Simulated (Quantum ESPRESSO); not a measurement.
# InP (F-43m): converging a phonon run, part 2 of 4

Aim: how the phonons of InP (F-43m) move with one setting, and at what cost.

Quantum ESPRESSO 7.5; DFT LDA, scalar-relativistic, plane waves, PseudoDojo norm-conserving pseudopotentials.

So far. Step 2 (A probe with smearing): A gap of 0.48 eV opens on this mesh, so the crystal is taken as an insulator; the start stands at -1.4 GPa. Step 4 (Self-consistent run for the response): The cell stands at 0.004 GPa, close enough for phonons. The relaxed cell has a = 5.823 Å (conventional setting).

The database entry behind the starting cell differs from later determinations by our own check (0.1 to 0.3 % short, probably kX units), so it need not match the best structure at ambient conditions.

### Step 5. Linear response at Γ

At q = 0 one unit cell holds all displacements; symmetry groups them into irreducible representations that are solved one by one. The response to a field gives ε∞ and the Born charges, which polar modes need.

Contents of ph.in:

```
phonons
&INPUTPH
  prefix = 'x'
  outdir = './tmp'
  fildyn = 'g.dyn'
  tr2_ph = 1.0d-18
  epsil  = .true.
/
0.000000000000 0.000000000000 0.000000000000
```

The run is started by

```console
OMP_NUM_THREADS=1 mpirun -n 8 ph.x -nk 8 -in ph.in > ph.out
```

Log:

```text
[banners, grids, parts of the stress and lines that vanish by symmetry left out]
[banner, memory and clock lines left out]
Program PHONON v.7.5

     ./tmp/x.save/

     IMPORTANT: XC functional enforced from input :
     Exchange-correlation= PW
                           (   1   4   0   0   0   0   0)
     Any further DFT definition will be discarded
     Please, verify this is what you really want

     G-vector sticks info

     Reading collected, re-writing distributed wavefunctions in ./tmp/

     Number and degeneracy of irreps per q-point
       N         xq(1)         xq(2)         xq(3)   N irreps
       1   0.000000000   0.000000000   0.000000000       2
        3   3

     Calculation of q =    0.0000000   0.0000000   0.0000000

     phonons

     bravais-lattice index     =            2
     lattice parameter (alat)  =      11.0030  a.u.
     unit-cell volume          =     333.0223 (a.u.)^3
     number of atoms/cell      =            2
     number of atomic types    =            2
     kinetic-energy cut-off    =      77.0000  Ry
     charge density cut-off    =     308.0000  Ry
     convergence threshold     =      1.0E-18
     beta                      =       0.7000
     number of iterations used =            4
     Exchange-correlation= PW
                           (   1   4   0   0   0   0   0)

     celldm(1)=   11.00300  celldm(2)=    0.00000  celldm(3)=    0.00000
     celldm(4)=    0.00000  celldm(5)=    0.00000  celldm(6)=    0.00000

     crystal axes: (cart. coord. in units of alat)
               a(1) = ( -0.5000  0.0000  0.5000 )
               a(2) = (  0.0000  0.5000  0.5000 )
               a(3) = ( -0.5000  0.5000  0.0000 )

     reciprocal axes: (cart. coord. in units 2 pi/alat)
               b(1) = ( -1.0000 -1.0000  1.0000 )
               b(2) = (  1.0000  1.0000  1.0000 )
               b(3) = ( -1.0000  1.0000 -1.0000 )

     Atoms inside the unit cell:

     Cartesian axes

     site n.  atom      mass           positions (alat units)
        1  In    114.8180   tau(    1) = (    0.00000    0.00000    0.00000  )
        2  P      30.9738   tau(    2) = (   -0.25000    0.25000    0.25000  )

     Computing dynamical matrix for
                    q = (   0.0000000   0.0000000   0.0000000 )

     25 Sym.Ops. (with q -> -q+G )

     G cutoff =  944.5243  (  30467 G-vectors)     FFT grid: ( 45, 45, 45)
     number of k points=    72
                       cart. coord. in units 2pi/alat
        k(    1) = (   0.0000000   0.0000000   0.0000000), wk =   0.0011574
        k(    2) = (  -0.0833333   0.0833333  -0.0833333), wk =   0.0092593
        k(    3) = (  -0.1666667   0.1666667  -0.1666667), wk =   0.0092593
        [... further k-points left out ...]

     PseudoPot. # 1 for In read from file:
     ./pseudo/In.upf
     Pseudo is Norm-conserving + core correction, Zval = 13.0
     Using radial grid of 1894 points,  6 beta functions with:
                l(1) =   0
                l(2) =   0
                l(3) =   1
                l(4) =   1
                l(5) =   2
                l(6) =   2

     PseudoPot. # 2 for P  read from file:
     ./pseudo/P.upf
     Pseudo is Norm-conserving + core correction, Zval =  5.0
     Using radial grid of 1298 points,  6 beta functions with:
                l(1) =   0
                l(2) =   0
                l(3) =   1
                l(4) =   1
                l(5) =   2
                l(6) =   2

     Mode symmetry, T_d (-43m)  point group:

     Electric field:
     Dielectric constant
     Born effective charges as d Force / d E

     Atomic displacements:
     There are    2 irreducible representations

     Representation     1      3 modes -  To be done

     Representation     2      3 modes -  To be done

     Alpha used in Ewald sum =   2.8000

     Electric Fields Calculation

      iter #   1   av.it.:   8.1
      thresh= 1.000E-02 alpha_mix =  0.700 |ddv_scf|^2 =  9.243E-08

      iter #   2   av.it.:  15.7
      thresh= 3.040E-05 alpha_mix =  0.700 |ddv_scf|^2 =  9.029E-09

      iter #   3   av.it.:  15.8
      thresh= 9.502E-06 alpha_mix =  0.700 |ddv_scf|^2 =  1.313E-10

      iter #   4   av.it.:  16.3
      thresh= 1.146E-06 alpha_mix =  0.700 |ddv_scf|^2 =  2.120E-11

      iter #   5   av.it.:  15.7
      thresh= 4.604E-07 alpha_mix =  0.700 |ddv_scf|^2 =  4.079E-13

      iter #   6   av.it.:  15.3
      thresh= 6.387E-08 alpha_mix =  0.700 |ddv_scf|^2 =  5.654E-15

      iter #   7   av.it.:  15.6
      thresh= 7.520E-09 alpha_mix =  0.700 |ddv_scf|^2 =  1.190E-16

      iter #   8   av.it.:  15.9
      thresh= 1.091E-09 alpha_mix =  0.700 |ddv_scf|^2 =  2.246E-19

     End of electric fields calculation

          Dielectric constant in cartesian axis

          (      13.168826163       0.000000000      -0.000000000 )
          (       0.000000000      13.168826163       0.000000000 )
          (      -0.000000000       0.000000000      13.168826163 )

          Effective charges (d Force / dE) in cartesian axis without acoustic sum rule applied (asr)

           atom    1  In    Mean Z*:        2.46931
      Ex  (        2.46931       -0.00000       -0.00000 )
      Ey  (       -0.00000        2.46931        0.00000 )
      Ez  (       -0.00000        0.00000        2.46931 )
           atom    2  P     Mean Z*:       -2.49180
      Ex  (       -2.49180       -0.00000       -0.00000 )
      Ey  (        0.00000       -2.49180       -0.00000 )
      Ez  (        0.00000       -0.00000       -2.49180 )

          Effective charges Sum: Mean:       -0.02249
             -0.02249       -0.00000       -0.00000
             -0.00000       -0.02249        0.00000
             -0.00000        0.00000       -0.02249

          Effective charges (d Force / dE) in cartesian axis with asr applied:
           atom    1  In    Mean Z*:        2.48055
      E*x (        2.48055       -0.00000       -0.00000 )
      E*y (       -0.00000        2.48055        0.00000 )
      E*z (       -0.00000        0.00000        2.48055 )
           atom    2  P     Mean Z*:       -2.48055
      E*x (       -2.48055        0.00000        0.00000 )
      E*y (        0.00000       -2.48055       -0.00000 )
      E*z (        0.00000       -0.00000       -2.48055 )

     Representation #   1 modes #   1   2   3

     Self-consistent Calculation

      iter #   1   av.it.:   7.0
      thresh= 1.000E-02 alpha_mix =  0.700 |ddv_scf|^2 =  5.448E-08

      iter #   2   av.it.:  15.8
      thresh= 2.334E-05 alpha_mix =  0.700 |ddv_scf|^2 =  6.551E-09

      iter #   3   av.it.:  15.7
      thresh= 8.094E-06 alpha_mix =  0.700 |ddv_scf|^2 =  8.652E-11

      iter #   4   av.it.:  16.1
      thresh= 9.302E-07 alpha_mix =  0.700 |ddv_scf|^2 =  1.096E-11

      iter #   5   av.it.:  15.8
      thresh= 3.311E-07 alpha_mix =  0.700 |ddv_scf|^2 =  3.896E-14

      iter #   6   av.it.:  15.7
      thresh= 1.974E-08 alpha_mix =  0.700 |ddv_scf|^2 =  2.953E-16

[...]
End of self-consistent calculation

     Convergence has been achieved

     Representation #   2 modes #   4   5   6

     Self-consistent Calculation

[...]
iter #   3   av.it.:  16.1
      thresh= 7.662E-05 alpha_mix =  0.700 |ddv_scf|^2 =  4.245E-10

      iter #   4   av.it.:  16.2
      thresh= 2.060E-06 alpha_mix =  0.700 |ddv_scf|^2 =  7.934E-12

      iter #   5   av.it.:  15.4
      thresh= 2.817E-07 alpha_mix =  0.700 |ddv_scf|^2 =  7.422E-13

      iter #   6   av.it.:  16.0
      thresh= 8.615E-08 alpha_mix =  0.700 |ddv_scf|^2 =  3.723E-15

      iter #   7   av.it.:  15.4
      thresh= 6.102E-09 alpha_mix =  0.700 |ddv_scf|^2 =  1.116E-16

      iter #   8   av.it.:  16.0
      thresh= 1.056E-09 alpha_mix =  0.700 |ddv_scf|^2 =  1.714E-18

      iter #   9   av.it.:  15.7
      thresh= 1.309E-10 alpha_mix =  0.700 |ddv_scf|^2 =  6.971E-20

     End of self-consistent calculation

     Convergence has been achieved

     Number of q in the star =    1
     List of q in the star:
          1   0.000000000   0.000000000   0.000000000

          Dielectric constant in cartesian axis

          (      13.168826163       0.000000000      -0.000000000 )
          (       0.000000000      13.168826163       0.000000000 )
          (      -0.000000000       0.000000000      13.168826163 )

          Effective charges (d Force / dE) in cartesian axis without acoustic sum rule applied (asr)

           atom    1  In    Mean Z*:        2.46931
      Ex  (        2.46931       -0.00000       -0.00000 )
      Ey  (       -0.00000        2.46931        0.00000 )
      Ez  (       -0.00000        0.00000        2.46931 )
           atom    2  P     Mean Z*:       -2.49180
      Ex  (       -2.49180       -0.00000       -0.00000 )
      Ey  (        0.00000       -2.49180       -0.00000 )
      Ez  (        0.00000       -0.00000       -2.49180 )

          Effective charges Sum: Mean:       -0.02249
             -0.02249       -0.00000       -0.00000
             -0.00000       -0.02249        0.00000
             -0.00000        0.00000       -0.02249

          Effective charges (d Force / dE) in cartesian axis with asr applied:
           atom    1  In    Mean Z*:        2.48055
      E*x (        2.48055       -0.00000       -0.00000 )
      E*y (       -0.00000        2.48055        0.00000 )
      E*z (       -0.00000        0.00000        2.48055 )
           atom    2  P     Mean Z*:       -2.48055
      E*x (       -2.48055        0.00000        0.00000 )
      E*y (        0.00000       -2.48055       -0.00000 )
      E*z (        0.00000       -0.00000       -2.48055 )

     Diagonalizing the dynamical matrix

     q = (    0.000000000   0.000000000   0.000000000 )

 **************************************************************************
     freq (    1) =       0.049944 [THz] =       1.665951 [cm-1]
     freq (    2) =       0.049944 [THz] =       1.665951 [cm-1]
     freq (    3) =       0.049944 [THz] =       1.665951 [cm-1]
     freq (    4) =       9.119886 [THz] =     304.206645 [cm-1]
     freq (    5) =       9.119886 [THz] =     304.206645 [cm-1]
     freq (    6) =       9.119886 [THz] =     304.206645 [cm-1]
 **************************************************************************

     Mode symmetry, T_d (-43m)  point group:

     freq (   1-   3) =          1.7  [cm-1]   --> T_2  G_15 P_4   I+R
     freq (   4-   6) =        304.2  [cm-1]   --> T_2  G_15 P_4   I+R
```

Elapsed: 3.9 min, on 8 MPI ranks of Arm Neoverse V1, shared host; 31 min of CPU time.

Read from the output:

- miss of the charge sum rule: 0.02249 e
- largest acoustic frequency at the zone centre before the sum rule: 1.67 cm⁻¹
- highest optical zone-centre mode (no LO-TO term): 304.2 cm⁻¹
- lowest optical zone-centre mode: 304.2 cm⁻¹
- mean high-frequency dielectric constant: 13.17
- largest Born charge in size (third of the trace): 2.492 e

Born charge (rows field, columns displacement), before the sum rule (e), principal values of the symmetric part by kind of site:

```csv
atom,atoms with these values,low,middle,high,mean
In1,1,2.47,2.47,2.47,2.47
P2,1,-2.49,-2.49,-2.49,-2.49
```

In full for P2:

```
-2.49  0.00  0.00
 0.00 -2.49  0.00
 0.00  0.00 -2.49
```

High-frequency dielectric tensor:

```
13.17  0.00  0.00
 0.00 13.17  0.00
 0.00  0.00 13.17
```

The acoustic modes at Γ come out as far as 1.7 cm⁻¹ from zero, where they should vanish, a small numerical error; the Born charges miss their sum rule by 0.022 e, which is fair.

### Step 6. Modes with the sum rule

A rigid shift of the crystal must cost nothing, but grids and finite bases break this; the acoustic sum rule is imposed before the matrix is diagonalised again. With Born charges the intensities follow, and the static dielectric tensor.

Contents of dynmat.in:

```
&INPUT
  fildyn = 'g.dyn'
  asr    = 'simple'
  fileig = 'dynmat.eig'
  lperm  = .true.
/
```

The run is started by

```console
dynmat.x -in dynmat.in > dynmat.out
```

Log:

```text
[banner, memory and clock lines left out]
Program DYNMAT v.7.5

     Reading Dynamical Matrix from file g.dyn
     ...Force constants read
     ...epsilon and Z* read
     A direction for q was not specified:TO-LO splitting will be absent

     Polarizability (A^3 units)
     multiply by 0.197774 for Clausius-Mossotti correction
        47.787631    0.000000   -0.000000
         0.000000   47.787631    0.000000
        -0.000000    0.000000   47.787631

     IR activities are in (D/A)^2/amu units

# mode   [cm-1]    [THz]      IR
    1     -0.00   -0.0000    0.0000
    2      0.00    0.0000    0.0000
    3      0.00    0.0000    0.0000
    4    304.20    9.1198    5.8196
    5    304.20    9.1198    5.8196
    6    304.20    9.1198    5.8196

Electronic dielectric permittivity tensor (relative, adimensional)
        13.168826    0.000000   -0.000000
         0.000000   13.168826    0.000000
        -0.000000    0.000000   13.168826

 ... with zone-center polar mode contributions
        15.886769    0.000000    0.000000
         0.000000   15.886769    0.000000
         0.000000    0.000000   15.886769
```

Elapsed: 0.45 s, on 1 thread.

This step gave:

| Quantity | Value |
| --- | --- |
| mean static dielectric constant | 15.89 |

Unit eigenvectors of the mass-weighted matrix after the sum rule; no LO-TO term. The modes at Γ (shares of kinetic energy by element, %):

```csv
mode,frequency (cm⁻¹),symmetry,In %,P %
1,0.0,acoustic,79,21
2,0.0,acoustic,79,21
3,0.0,acoustic,79,21
4,304.2,T2,21,79
5,304.2,T2,21,79
6,304.2,T2,21,79
```

Displacements in mode 5 (304.2 cm⁻¹), the largest set to 1:
```
In1  0.00  0.00 -0.27
P2   0.00  0.00  1.00
```

Degenerate modes summed, no LO-TO term. Infrared lines, with heights relative to the strongest:

```csv
position (cm⁻¹),lines merged,label,"IR intensity, relative"
304,3,T2,100
```

Static dielectric tensor (ions relaxed, fixed cell):

```
15.89  0.00  0.00
 0.00 15.89  0.00
 0.00  0.00 15.89
```

The rule moves no optical mode by more than 0.1 cm⁻¹.

### Step 7. The LO-TO splitting (1 0 0)

A longitudinal polar mode sets up a macroscopic field that stiffens it; the term hangs on the direction from which q goes to zero.

Contents of dynmat.in:

```
&INPUT
  fildyn = 'g.dyn'
  asr    = 'simple'
  fileig = 'dynmat.eig'
  q(1)   = 1.0
  q(2)   = 0.0
  q(3)   = 0.0
/
```

The run is started by

```console
dynmat.x -in dynmat.in > dynmat.out
```

Log:

```text
[banner, memory and clock lines left out]
Program DYNMAT v.7.5

     Reading Dynamical Matrix from file g.dyn
     ...Force constants read
     ...epsilon and Z* read

     Polarizability (A^3 units)
     multiply by 0.197774 for Clausius-Mossotti correction
        47.787631    0.000000   -0.000000
         0.000000   47.787631    0.000000
        -0.000000    0.000000   47.787631

     IR activities are in (D/A)^2/amu units

# mode   [cm-1]    [THz]      IR
    1     -0.00   -0.0000    0.0000
    2      0.00    0.0000    0.0000
    3      0.00    0.0000    0.0000
    4    304.20    9.1198    5.8196
    5    304.20    9.1198    5.8196
    6    334.13   10.0168    5.8196
```

Run time: 0.45 s. Hardware: 1 thread.

This step gave:

```yaml
highest_mode_moved_by_the_lo_to_term: 334.1 cm⁻¹
```

Zone-centre frequencies as printed; negative means imaginary. Modes:

```csv
mode,frequency (cm⁻¹)
1,0
2,0
3,0
4,304.2
5,304.2
6,334.1
```

The field moves one mode, from 304 to 334 cm⁻¹; the others stay.

### Step 8. Ground state, k mesh 4×4×4

The response is a sum over the zone, so the k mesh is scanned at a fixed cell.

Contents of scf.in:

```
&CONTROL
  calculation = 'scf'
  prefix      = 'x'
  outdir      = './tmp'
  pseudo_dir  = './pseudo'
  tprnfor     = .true.
  tstress     = .true.
/
&SYSTEM
  ibrav       = 2
  celldm(1)   = 11.0029994
  nat         = 2
  ntyp        = 2
  ecutwfc     = 77.0
  occupations = 'fixed'
  nbnd        = 11
/
&ELECTRONS
  conv_thr         = 1.0d-12
  mixing_beta      = 0.7
  electron_maxstep = 100
/
ATOMIC_SPECIES
 In    114.8180  In.upf
 P      30.9738  P.upf
ATOMIC_POSITIONS crystal
 In     0.000000000   0.000000000   0.000000000
 P      0.250000000   0.250000000   0.250000000
K_POINTS automatic
 4 4 4 0 0 0
```

The run is started by

```console
OMP_NUM_THREADS=1 mpirun -n 8 pw.x -nk 8 -in scf.in > scf.out
```

Log:

```text
[banners, grids, parts of the stress and lines that vanish by symmetry left out]
[banner, memory and clock lines left out]
Program PWSCF v.7.5

[...]
kinetic-energy cutoff     =      77.0000  Ry
     charge density cutoff     =     308.0000  Ry
     scf convergence threshold =      1.0E-12
[...]
Exchange-correlation= SLA  PW   NOGX NOGC
                           (   1   4   0   0   0   0   0)
[...]
24 Sym. Ops. (no inversion) found
[...]
number of k points=     8
[...]
End of self-consistent calculation
[...]
highest occupied, lowest unoccupied level (ev):     7.1862    7.7605
!    total energy              =    -146.42970899 Ry
[...]
convergence has been achieved in  11 iterations
[...]
atom    1 type  1   force =     0.00000000    0.00000000    0.00000000
     atom    2 type  2   force =     0.00000000    0.00000000    0.00000000
     Total force =     0.000000     Total SCF correction =     0.000000
[...]
total   stress  (Ry/bohr**3)                   (kbar)     P=        1.88
[...]
XML data file, charge density, pseudopotentials, collected wavefunctions
```

Run time: 2.2 s. Hardware: 8 MPI ranks.

### Step 9. Linear response at Γ, k mesh 4×4×4

It starts from a fresh copy of the ground state of step 8.

ph.in, as its differences from that of step 5:

```diff
@@ -4,3 +4,3 @@
   outdir = './tmp'
-  fildyn = 'g.dyn'
+  fildyn = 's.dyn'
   tr2_ph = 1.0d-18
```

The run is started by

```console
OMP_NUM_THREADS=1 mpirun -n 8 ph.x -nk 8 -in ph.in > ph.out
```

Log:

```text
[banners, grids, parts of the stress and lines that vanish by symmetry left out]
[banner, memory and clock lines left out]
Program PHONON v.7.5

[...]
Exchange-correlation= PW
                           (   1   4   0   0   0   0   0)
[...]
kinetic-energy cut-off    =      77.0000  Ry
     charge density cut-off    =     308.0000  Ry
     convergence threshold     =      1.0E-18
[...]
Exchange-correlation= PW
                           (   1   4   0   0   0   0   0)
[...]
q = (   0.0000000   0.0000000   0.0000000 )
     25 Sym.Ops. (with q -> -q+G )
     G cutoff =  944.5243  (  30467 G-vectors)     FFT grid: ( 45, 45, 45)
     number of k points=     8
[...]
Mode symmetry, T_d (-43m)  point group:
[...]
Dielectric constant
[...]
End of electric fields calculation
          Dielectric constant in cartesian axis
          (      73.110149820       0.000000000       0.000000000 )
[...]
Ey  (        0.00000        2.80510       -0.00000 )
      Ez  (        0.00000       -0.00000        2.80510 )
           atom    2  P     Mean Z*:       -4.77202
      Ex  (       -4.77202        0.00000        0.00000 )
      Ey  (        0.00000       -4.77202       -0.00000 )
      Ez  (        0.00000       -0.00000       -4.77202 )
          Effective charges Sum: Mean:       -1.96693
[...]
Effective charges (d Force / dE) in cartesian axis with asr applied:
           atom    1  In    Mean Z*:        3.78856
[...]
atom    2  P     Mean Z*:       -3.78856
[...]
q = (    0.000000000   0.000000000   0.000000000 )
[...]
freq (    1) =      -0.026485 [THz] =      -0.883429 [cm-1]
     freq (    2) =      -0.026485 [THz] =      -0.883429 [cm-1]
     freq (    3) =      -0.026485 [THz] =      -0.883429 [cm-1]
     freq (    4) =       9.169190 [THz] =     305.851270 [cm-1]
     freq (    5) =       9.169190 [THz] =     305.851270 [cm-1]
     freq (    6) =       9.169190 [THz] =     305.851270 [cm-1]
[...]
Mode symmetry, T_d (-43m)  point group:
     freq (   1-   3) =         -0.9  [cm-1]   --> T_2  G_15 P_4   I+R
     freq (   4-   6) =        305.9  [cm-1]   --> T_2  G_15 P_4   I+R
```

Run time: 32 s. Hardware: 8 MPI ranks; 4.2 min of CPU time.

### Step 10. Ground state, k mesh 6×6×6

scf.in, as its differences from that of step 8:

```diff
@@ -29,2 +29,2 @@
 K_POINTS automatic
- 4 4 4 0 0 0
+ 6 6 6 0 0 0
```

The run is started by

```console
OMP_NUM_THREADS=1 mpirun -n 8 pw.x -nk 8 -in scf.in > scf.out
```

Log:

```text
[banners, grids, parts of the stress and lines that vanish by symmetry left out]
[banner, memory and clock lines left out]
Program PWSCF v.7.5

[...]
kinetic-energy cutoff     =      77.0000  Ry
     charge density cutoff     =     308.0000  Ry
     scf convergence threshold =      1.0E-12
[...]
Exchange-correlation= SLA  PW   NOGX NOGC
                           (   1   4   0   0   0   0   0)
[...]
24 Sym. Ops. (no inversion) found
[...]
number of k points=    16
[...]
End of self-consistent calculation
[...]
highest occupied, lowest unoccupied level (ev):     7.1461    7.7374
!    total energy              =    -146.43776102 Ry
[...]
convergence has been achieved in  10 iterations
[...]
atom    1 type  1   force =     0.00000000    0.00000000    0.00000000
     atom    2 type  2   force =     0.00000000    0.00000000    0.00000000
     Total force =     0.000000     Total SCF correction =     0.000000
[...]
total   stress  (Ry/bohr**3)                   (kbar)     P=       -0.11
[...]
XML data file, charge density, pseudopotentials, collected wavefunctions
```

The job ended after 3.3 s (8 MPI ranks).

[end of part 2 of 4]

[Host names and launcher messages were left out of these logs when they were recorded.]

[Logs are printed without paths, hosts, clocks, repeated set-up lines and the standing remarks that a program may print on its own settings, such as how far it seeks lower states.]

[Hosts, paths, dates, database ids (printed as entryN), source tags and the programs' standing remarks are cut or masked in the printed files.]
